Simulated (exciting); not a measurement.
# Core excitons at the N K edge of AlGa3N4

Aim: the N K absorption edge of AlGa3N4 with the electron–hole interaction treated explicitly, and what each term of the kernel does.

Program: exciting sodium. Level of theory: X-ray absorption, core-level Bethe-Salpeter equation, exchange and statically screened direct term, Tamm-Dancoff, all-electron LAPW+lo LDA. Results are calculated unless marked as measured.

### 1. Starting point

It takes space group Pm (No. 6, monoclinic). The conventional cell has a = 5.146 Å, b = 3.167 Å, c = 5.484 Å, α = 90.00°, β = 90.04°, γ = 90.00°. Nearest to Ga lie 4 N at 1.95 to 1.96 Å. Ga has 4 N at 1.94 to 1.97 Å nearest. Ga has 4 N at 1.94 to 1.96 Å nearest. Nearest to Al lie 4 N at 1.89 to 1.90 Å. Nearest to N lie 1 Al at 1.89 Å and 3 Ga at 1.95 Å. Nearest to N lie 4 Ga at 1.94 to 1.95 Å. Farther neighbours and most contacts between anions are not listed.

Structure file:

```
Ga Al N
1.0
     5.14559    0.00000    0.00000
     0.00000    3.16708    0.00000
    -0.00372    0.00000    5.48365
Ga Al N
3 1 4
Direct
  0.99991 0.00000 0.16624
  0.49913 0.00000 0.83133
  0.49914 0.50000 0.33515
  0.00050 0.50000 0.66730
  0.63260 0.50000 0.66727
  0.62025 0.00000 0.16615
  0.11683 0.00000 0.82526
  0.11924 0.50000 0.34130
```

Differences between curves are given as r.m.s. difference over r.m.s. height.

### 2. Ground state

The species files are the program's own, with muffin-tin radii set in the input.

Input file input.xml:

```
<input>
  <title>AlGa3N4</title>
  <structure speciespath="." autormt="false" epslat="1.0e-5">
    <crystal>
      <basevect>9.7237554177 0.0000000000 0.0000000000</basevect>
      <basevect>0.0000000000 5.9849093161 0.0000000000</basevect>
      <basevect>-0.0070250850 0.0000000000 10.3626031037</basevect>
    </crystal>
    <species speciesfile="Ga.xml" rmt="2.096">
      <atom coord="0.9999082200 0.0000000000 0.1662408900"/>
      <atom coord="0.4991348800 0.0000000000 0.8313261600"/>
      <atom coord="0.4991393100 0.5000000000 0.3351465300"/>
    </species>
    <species speciesfile="Al.xml" rmt="2.008">
      <atom coord="0.0005010800 0.5000000000 0.6673044000"/>
    </species>
    <species speciesfile="N.xml" rmt="1.456">
      <atom coord="0.6326020200 0.5000000000 0.6672704200"/>
      <atom coord="0.6202470100 0.0000000000 0.1661509300"/>
      <atom coord="0.1168290500 0.0000000000 0.8252645200"/>
      <atom coord="0.1192384400 0.5000000000 0.3412971500"/>
    </species>
  </structure>
  <groundstate do="fromscratch" xctype="LDA_PW" ngridk="3 6 3" rgkmax="6.5" gmaxvr="14" nempty="8" swidth="0.001" maxscl="100" epsengy="1e-5"/>
</input>
```

The run is started by

```sh
$ OMP_NUM_THREADS=1 mpirun -n 4 exciting
```

Numbers of over 12 decimals in the logs are rounded to 6 here.

The log of the run:

```text
EXCITING SODIUM started
********************************************************************************
* Ground-state run starting from atomic densities                              *
********************************************************************************
+ Starting initialization                                                      +
[... lattice and species ...]
 Spin treatment                             :    spin-unpolarised
 Number of Bravais lattice symmetries       :       4
[...]
valence-band maximum at    1      0.0000  0.0000  0.0000
     conduction-band minimum at    1      0.0000  0.0000  0.0000
+ Self-consistent loop stopped                                                 +
 STATE.OUT is written
********************************************************************************
* Groundstate module stopped                                                   *
********************************************************************************
 Total time spent (seconds)                 :       358.76
| EXCITING SODIUM stopped                                                      =
[key lines of the parts left out:]
Total energy                               :     -6283.73159203
Fermi energy                               :         0.25966375
```

Run time: 6 min. Hardware: 4 MPI ranks of Intel Xeon at 2.70GHz, shared host.

The mesh shows a gap of 2.41 eV. Core levels (Dirac, from the valence top):

```
atom  level  energy (eV)
  Ga  2s1/2      -1253.2
  Ga  2p1/2      -1109.9
  Ga  2p3/2      -1082.3
  Ga  3s1/2       -141.1
  Ga  3p1/2        -94.8
  Ga  3p3/2        -91.2
  Al  1s1/2      -1496.7
  Al  2s1/2       -100.1
   N  1s1/2       -371.4
```

### 3. A richer basis for the empty states

Each species file gets more local orbitals, built from u and its energy derivative at 0.15 Ha and u at 0.9 Ha.

input.xml is that of step 2.

Input file SPECIES.xml, added lines:

```
<lo l="L">  <!-- L = 0, 1, 2 -->
  <wf matchingOrder="0" trialEnergy="0.1500" searchE="false"/>
  <wf matchingOrder="1" trialEnergy="0.1500" searchE="false"/>
  <wf matchingOrder="0" trialEnergy="0.9000" searchE="false"/>
</lo>
```

The run is started by

```sh
$ OMP_NUM_THREADS=1 mpirun -n 4 exciting
```

The log of the run:

```text
EXCITING SODIUM started
********************************************************************************
* Ground-state run starting from atomic densities                              *
********************************************************************************
+ Starting initialization                                                      +
[... lattice and species ...]
 Spin treatment                             :    spin-unpolarised
 Number of Bravais lattice symmetries       :       4
[...]
valence-band maximum at    1      0.0000  0.0000  0.0000
     conduction-band minimum at    1      0.0000  0.0000  0.0000
+ Self-consistent loop stopped                                                 +
 STATE.OUT is written
********************************************************************************
* Groundstate module stopped                                                   *
********************************************************************************
 Total time spent (seconds)                 :       407.44
| EXCITING SODIUM stopped                                                      =
[key lines of the parts left out:]
Total energy                               :     -6283.73269073
Fermi energy                               :         0.25994312
```

Elapsed: 6.8 min, on 4 MPI ranks.

Against the first ground state the total energy moves by -4 meV an atom and the gap by 0.00 eV.

### 4. Screening, kernels and BSE for N atom 6

The absorber has 4 Ga at 1.94 Å (tetrahedral, site symmetry m).

input.xml, as its differences from that of step 3:

```diff
@@ -23,3 +23,20 @@
   </structure>
-  <groundstate do="fromscratch" xctype="LDA_PW" ngridk="3 6 3" rgkmax="6.5" gmaxvr="14" nempty="8" swidth="0.001" maxscl="100" epsengy="1e-5"/>
+  <groundstate do="skip" xctype="LDA_PW" ngridk="3 6 3" rgkmax="6.5" gmaxvr="14" nempty="8" swidth="0.001" maxscl="100" epsengy="1e-5"/>
+  <xs xstype="BSE" ngridk="3 4 3" ngridq="3 4 3" vkloff="0.097 0.273 0.493" rgkmax="6.5" nempty="35" gqmax="3" lmaxapwwf="5" lmaxemat="2" broad="0.01654" tevout="true">
+    <energywindow intv="13.304 14.921" points="439"/>
+    <screening screentype="full" nempty="60"/>
+    <BSE xas="true" xasspecies="3" xasatom="2" xasedge="K" bsetype="singlet" nstlxas="1 31"/>
+    <qpointset>
+      <qpoint>0 0 0</qpoint>
+    </qpointset>
+    <plan>
+      <doonly task="xsgeneigvec"/>
+      <doonly task="writepmatxs"/>
+      <doonly task="scrgeneigvec"/>
+      <doonly task="scrwritepmat"/>
+      <doonly task="screen"/>
+      <doonly task="scrcoulint"/>
+      <doonly task="exccoulint"/>
+    </plan>
+  </xs>
 </input>
```

Input file input.xml for the last start (plan only):

```
  <plan>
    <doonly task="bse"/>
  </plan>
```

The run is started by

```sh
$ OMP_NUM_THREADS=1 mpirun -n 4 exciting
$ OMP_NUM_THREADS=4 exciting
```

The log of the run:

```text
| EXCITING SODIUM started for task xsgeneigvec ( 301)                          =
One-shot GS runs for BSE calculations
One-shot GS runs for k+qmt/2 grids
Info(xsgeneigvec): Generating eigenvectors for Q-point      1
Info(xsgeneigvec): Generation of eigenvectors finished
| EXCITING SODIUM started for task writepmatxs ( 320)                          =
Info(writepmatxs): Momentum matrix elements finished
| EXCITING SODIUM started for task scrgeneigvec ( 401)                         =
One-shot GS runs for BSE calculations
One-shot GS runs for k+qmt/2 grids
[...]
Info(setup_bse_block): Setting up RR part of hamiltonian
Info(setup_bse_block): Singlet spin state
Info(bse): Diagonalizing RR Hamiltonian (TDA)
Info(bse): Invoking Lapack routine ZHEEVR
      2232 eigen solutions found in the interval:
         i1=       1 i2=    2232
Info(bse): Writing excition energies and oscillator strengths to text file.
Info(makespectrum_dist): Making spectrum using formula for coupling with time reversed AR basis.
Info(makespectrum_dist): Using formalism for vanishing momentum transfer.
Info(writederived): Writing quantities derived from the macroscopic dielectric function.
Info(bselauncher): Spectrum finished for iqmt=  1
Info(bselauncher): All done for BSE type singlet
```

It took 30 min on 4 MPI ranks.

Wall time by task: xsgeneigvec 19 s, writepmatxs 12 s, scrgeneigvec 18 s, scrwritepmat 11 s, screen 16 min, scrcoulint 6.4 min, exccoulint 7.2 min, bse 12 s.

The N K spectrum of N atom 6 (energy from the Kohn–Sham onset, core level to the lowest empty state found on the meshes used, 374.02 eV; the ground-state mesh sets it, and the shifted mesh has its lowest transition 0.71 eV above it; Im ε scaled to the maximum of the singlet run; cut below the end of the band set):

```
E (eV)  isotropic  ε ∥ x  ε ∥ y  ε ∥ z
  -3.0       0.03   0.03   0.03   0.03
  -2.5       0.03   0.03   0.03   0.03
  -2.0       0.04   0.04   0.04   0.04
  -1.5       0.05   0.06   0.05   0.05
  -1.0       0.07   0.08   0.07   0.07
  -0.5       0.11   0.12   0.11   0.11
   0.0       0.20   0.20   0.19   0.21
   0.5       0.37   0.41   0.37   0.35
   1.0       0.79   1.01   0.71   0.65
   1.5       1.20   1.38   1.03   1.18
   2.0       1.12   1.12   1.12   1.12
   2.5       0.95   0.88   1.03   0.95
   3.0       0.89   0.73   1.01   0.92
   3.5       0.82   0.56   0.95   0.95
   4.0       0.73   0.60   0.77   0.82
   4.5       0.62   0.66   0.58   0.61
   5.0       0.52   0.62   0.46   0.49
   5.5       0.47   0.55   0.43   0.44
   6.0       0.44   0.56   0.38   0.37
   6.5       0.39   0.57   0.29   0.31
   7.0       0.30   0.36   0.26   0.28
   7.5       0.27   0.23   0.30   0.29
   8.0       0.26   0.17   0.33   0.27
   8.5       0.23   0.14   0.29   0.26
   9.0       0.21   0.11   0.26   0.26
   9.5       0.20   0.11   0.24   0.24
  10.0       0.20   0.12   0.25   0.23
  10.5       0.19   0.14   0.21   0.24
  11.0       0.20   0.16   0.18   0.24
  11.5       0.16   0.17   0.14   0.16
  12.0       0.12   0.15   0.09   0.10
  12.5       0.12   0.19   0.08   0.09
  13.0       0.11   0.16   0.08   0.08
  13.5       0.10   0.14   0.08   0.08
  14.0       0.09   0.12   0.08   0.07
  14.5       0.09   0.11   0.08   0.08
  15.0       0.09   0.12   0.07   0.08
  15.5       0.10   0.13   0.08   0.09
  16.0       0.11   0.14   0.09   0.11
  16.5       0.12   0.14   0.10   0.12
```

Maxima (height): 1.6 eV (1.23).

The Hamiltonian has 2232 rows. The lowest groups of eigenvalues and the brightest ones, on the scale above (the program counts from the shifted mesh's onset, 0.71 eV higher). Core spinors bring spin-forbidden partners, so dark means forbidden by spin or by symmetry, and the shifted mesh splits states that symmetry would keep together:

```
energy (eV)  states within 10 meV  relative strength
     -0.032                     2              0.046
      0.296                     2               0.18
      0.667                     1               dark
      0.679                     1               0.14
      1.006                     1               dark
      1.026                     1               0.73
      1.186                     1               1.00
      1.487                     1               0.71
      1.564                     2               0.37
      1.646                     1               0.84
      1.691                     1               0.63
      3.993                     2               0.38
```

### 5. Screening, kernels and BSE for N atom 5

The absorber has 1 Al at 1.89 Å and 3 Ga at 1.95 Å (tetrahedral, site symmetry m). The screening of the first site is kept.

input.xml, as its differences from that of step 4:

```diff
@@ -25,5 +25,5 @@
   <xs xstype="BSE" ngridk="3 4 3" ngridq="3 4 3" vkloff="0.097 0.273 0.493" rgkmax="6.5" nempty="35" gqmax="3" lmaxapwwf="5" lmaxemat="2" broad="0.01654" tevout="true">
-    <energywindow intv="13.304 14.921" points="439"/>
+    <energywindow intv="13.296 14.913" points="439"/>
     <screening screentype="full" nempty="60"/>
-    <BSE xas="true" xasspecies="3" xasatom="2" xasedge="K" bsetype="singlet" nstlxas="1 31"/>
+    <BSE xas="true" xasspecies="3" xasatom="1" xasedge="K" bsetype="singlet" nstlxas="1 31"/>
     <qpointset>
@@ -32,7 +32,3 @@
     <plan>
-      <doonly task="xsgeneigvec"/>
       <doonly task="writepmatxs"/>
-      <doonly task="scrgeneigvec"/>
-      <doonly task="scrwritepmat"/>
-      <doonly task="screen"/>
       <doonly task="scrcoulint"/>
```

Input file input.xml for the last start (plan only):

```
  <plan>
    <doonly task="bse"/>
  </plan>
```

The log of the run:

```text
| EXCITING SODIUM started for task writepmatxs ( 320)                          =
Info(writepmatxs): Momentum matrix elements finished
| EXCITING SODIUM started for task scrcoulint ( 440)                           =
Info(scrcoulintlauncher): Setting up screened Coulomb interaction matrix W.
Info(scrcoulintlauncher): Using momentum transfer vectors from list :   1 to  1
Info(scrcoulintlauncher): Calculating screened Coulomb interaction matrix W
Info(scrcoulintlauncher): Momentum transfer list index: iqmt=  1
[...]
Info(setup_bse_block): Setting up RR part of hamiltonian
Info(setup_bse_block): Singlet spin state
Info(bse): Diagonalizing RR Hamiltonian (TDA)
Info(bse): Invoking Lapack routine ZHEEVR
      2232 eigen solutions found in the interval:
         i1=       1 i2=    2232
Info(bse): Writing excition energies and oscillator strengths to text file.
Info(makespectrum_dist): Making spectrum using formula for coupling with time reversed AR basis.
Info(makespectrum_dist): Using formalism for vanishing momentum transfer.
Info(writederived): Writing quantities derived from the macroscopic dielectric function.
Info(bselauncher): Spectrum finished for iqmt=  1
Info(bselauncher): All done for BSE type singlet
```

Run time: 14 min. Hardware: 4 MPI ranks.

Wall time by task: writepmatxs 16 s, scrcoulint 6.6 min, exccoulint 7.1 min, bse 17 s.

The N K spectrum of N atom 5 (energy from the Kohn–Sham onset, core level to the lowest empty state found on the meshes used, 373.81 eV; the ground-state mesh sets it, and the shifted mesh has its lowest transition 0.71 eV above it; Im ε scaled to the maximum of the singlet run; cut below the end of the band set):

```
E (eV)  isotropic  ε ∥ x  ε ∥ y  ε ∥ z
  -3.5       0.02   0.02   0.02   0.02
  -3.0       0.03   0.02   0.03   0.03
  -2.5       0.03   0.03   0.03   0.03
  -2.0       0.04   0.04   0.04   0.04
  -1.5       0.05   0.05   0.06   0.05
  -1.0       0.08   0.07   0.08   0.08
  -0.5       0.12   0.13   0.12   0.12
   0.0       0.23   0.26   0.22   0.22
   0.5       0.39   0.39   0.42   0.37
   1.0       0.70   0.56   0.83   0.71
   1.5       0.97   0.65   1.12   1.14
   2.0       0.94   0.66   1.08   1.08
   2.5       0.86   0.63   0.95   1.00
   3.0       0.86   0.58   0.96   1.06
   3.5       0.81   0.57   0.91   0.96
   4.0       0.71   0.56   0.78   0.78
   4.5       0.57   0.55   0.62   0.56
   5.0       0.47   0.53   0.47   0.42
   5.5       0.46   0.56   0.40   0.42
   6.0       0.49   0.65   0.41   0.40
   6.5       0.50   0.79   0.38   0.33
   7.0       0.40   0.61   0.29   0.30
   7.5       0.31   0.39   0.25   0.28
   8.0       0.28   0.27   0.25   0.31
   8.5       0.27   0.20   0.29   0.31
   9.0       0.23   0.15   0.28   0.26
   9.5       0.22   0.13   0.29   0.24
  10.0       0.21   0.13   0.27   0.24
  10.5       0.19   0.13   0.23   0.21
  11.0       0.17   0.13   0.19   0.19
  11.5       0.13   0.13   0.14   0.13
  12.0       0.10   0.12   0.09   0.09
  12.5       0.10   0.15   0.08   0.08
  13.0       0.10   0.15   0.07   0.07
  13.5       0.09   0.13   0.08   0.06
  14.0       0.09   0.11   0.08   0.07
  14.5       0.09   0.11   0.08   0.08
  15.0       0.10   0.12   0.09   0.09
  15.5       0.12   0.12   0.13   0.11
  16.0       0.12   0.14   0.10   0.11
  16.5       0.12   0.17   0.10   0.10
```

Maxima (height): 1.6 eV (1.00) and 6.4 eV (0.50).

The Hamiltonian has 2232 rows. The lowest groups of eigenvalues and the brightest ones, on the scale above (the program counts from the shifted mesh's onset, 0.71 eV higher). Core spinors bring spin-forbidden partners, so dark means forbidden by spin or by symmetry, and the shifted mesh splits states that symmetry would keep together:

```
energy (eV)  states within 10 meV  relative strength
     -0.022                     1               dark
     -0.008                     1               0.31
      0.291                     2               0.23
      0.682                     1               dark
      0.703                     1               0.65
      1.022                     1               dark
      1.045                     1               1.00
      1.110                     1               0.42
      1.601                     1               0.61
      1.667                     1               0.72
      1.696                     2               0.51
      4.041                     2               0.44
```

### 6. Independent particles

input.xml, as its differences from that of step 5:

```diff
@@ -27,3 +27,3 @@
     <screening screentype="full" nempty="60"/>
-    <BSE xas="true" xasspecies="3" xasatom="1" xasedge="K" bsetype="singlet" nstlxas="1 31"/>
+    <BSE xas="true" xasspecies="3" xasatom="1" xasedge="K" bsetype="IP" nstlxas="1 31"/>
     <qpointset>
@@ -32,5 +32,3 @@
     <plan>
-      <doonly task="writepmatxs"/>
-      <doonly task="scrcoulint"/>
-      <doonly task="exccoulint"/>
+      <doonly task="bse"/>
     </plan>
```

The run is started by

```sh
$ OMP_NUM_THREADS=4 exciting
```

The log of the run:

```text
| EXCITING SODIUM started for task bse ( 445)                                  =
Info(bselauncher): Init time:    1.378854
Info(bselauncher): Setting up and diagonalizing BSE Hamiltonian.
Info(bselauncher): Using momentum transfer vectors from list :   1 to  1
Info(bselauncher): Distributing qmt-points over   1 processes.
Info(bselauncher): BSE type: IP
Info(bselauncher): Momentum transfer list index: iqmt=  1
Info(bselauncher): Momentum transfer: vqmtl=   0.000   0.000   0.000
Info(bse): Inspecting occupations...
Info(setranges_modxs): Number of non-reduced k-points:       36
[...]
highest unoccupied state:  65
  Opening gap with a scissor of:      0.000/H      0.000/eV
Info(select_transitions): Number of participating transitions:    2232
Info(bse): Selecting transitions...
Info(bse):bsegap (eV):   374.518479
Info(bse): IP requested, nothing much to do
Info(bse): Writing excition energies and oscillator strengths to text file.
Info(makespectrum_dist): Making spectrum using formula for coupling with time reversed AR basis.
Info(makespectrum_dist): Using formalism for vanishing momentum transfer.
Info(writederived): Writing quantities derived from the macroscopic dielectric function.
Info(bselauncher): Spectrum finished for iqmt=  1
Info(bselauncher): All done for BSE type IP
```

Wall time 3 s (4 threads).

Maxima (height): 5.3 eV (0.69), 7.2 eV (0.63), 8.4 eV (0.65) and 10.8 eV (0.45). The spectrum differs from the singlet run by 73 % r.m.s. Moving the earlier curve by +3.7 eV leaves 30 %. The highest maximum lies at 5.3 eV (0.69), against 1.6 eV (1.00).

### 7. Exchange alone

input.xml, as its differences from that of step 6:

```diff
@@ -27,3 +27,3 @@
     <screening screentype="full" nempty="60"/>
-    <BSE xas="true" xasspecies="3" xasatom="1" xasedge="K" bsetype="IP" nstlxas="1 31"/>
+    <BSE xas="true" xasspecies="3" xasatom="1" xasedge="K" bsetype="RPA" nstlxas="1 31"/>
     <qpointset>
```

The run is started by

```sh
$ OMP_NUM_THREADS=4 exciting
```

The log of the run:

```text
| EXCITING SODIUM started for task bse ( 445)                                  =
Info(bselauncher): Init time:    1.759205
Info(bselauncher): Setting up and diagonalizing BSE Hamiltonian.
Info(bselauncher): Using momentum transfer vectors from list :   1 to  1
Info(bselauncher): Distributing qmt-points over   1 processes.
Info(bselauncher): BSE type: RPA
Info(bselauncher): Momentum transfer list index: iqmt=  1
Info(bselauncher): Momentum transfer: vqmtl=   0.000   0.000   0.000
Info(bse): Inspecting occupations...
Info(setranges_modxs): Number of non-reduced k-points:       36
[...]
Info(setup_bse_block): Setting up RR part of hamiltonian
Info(setup_bse_block): Using RPA approximation
Info(bse): Diagonalizing RR Hamiltonian (TDA)
Info(bse): Invoking Lapack routine ZHEEVR
      2232 eigen solutions found in the interval:
         i1=       1 i2=    2232
Info(bse): Writing excition energies and oscillator strengths to text file.
Info(makespectrum_dist): Making spectrum using formula for coupling with time reversed AR basis.
Info(makespectrum_dist): Using formalism for vanishing momentum transfer.
Info(writederived): Writing quantities derived from the macroscopic dielectric function.
Info(bselauncher): Spectrum finished for iqmt=  1
Info(bselauncher): All done for BSE type RPA
```

The job ended after 18 s (4 threads).

Maxima (height): 5.4 eV (0.65), 7.2 eV (0.62), 8.5 eV (0.66) and 10.8 eV (0.47). The spectrum differs from the independent-particle run by 5 % r.m.s. The highest maximum lies at 8.5 eV (0.66), against 5.3 eV (0.69).

(Part 1 of 2 ends here.)

[Banner, clock and machine lines of the logs are left out without a mark of their own.]

[Logs are printed without paths, hosts, clocks, repeated set-up lines and the standing remarks that a program may print on its own settings, such as how far it seeks lower states.]

[Hosts, paths, dates, database ids (printed as entryN), source tags and the programs' standing remarks are cut or masked in the printed files.]
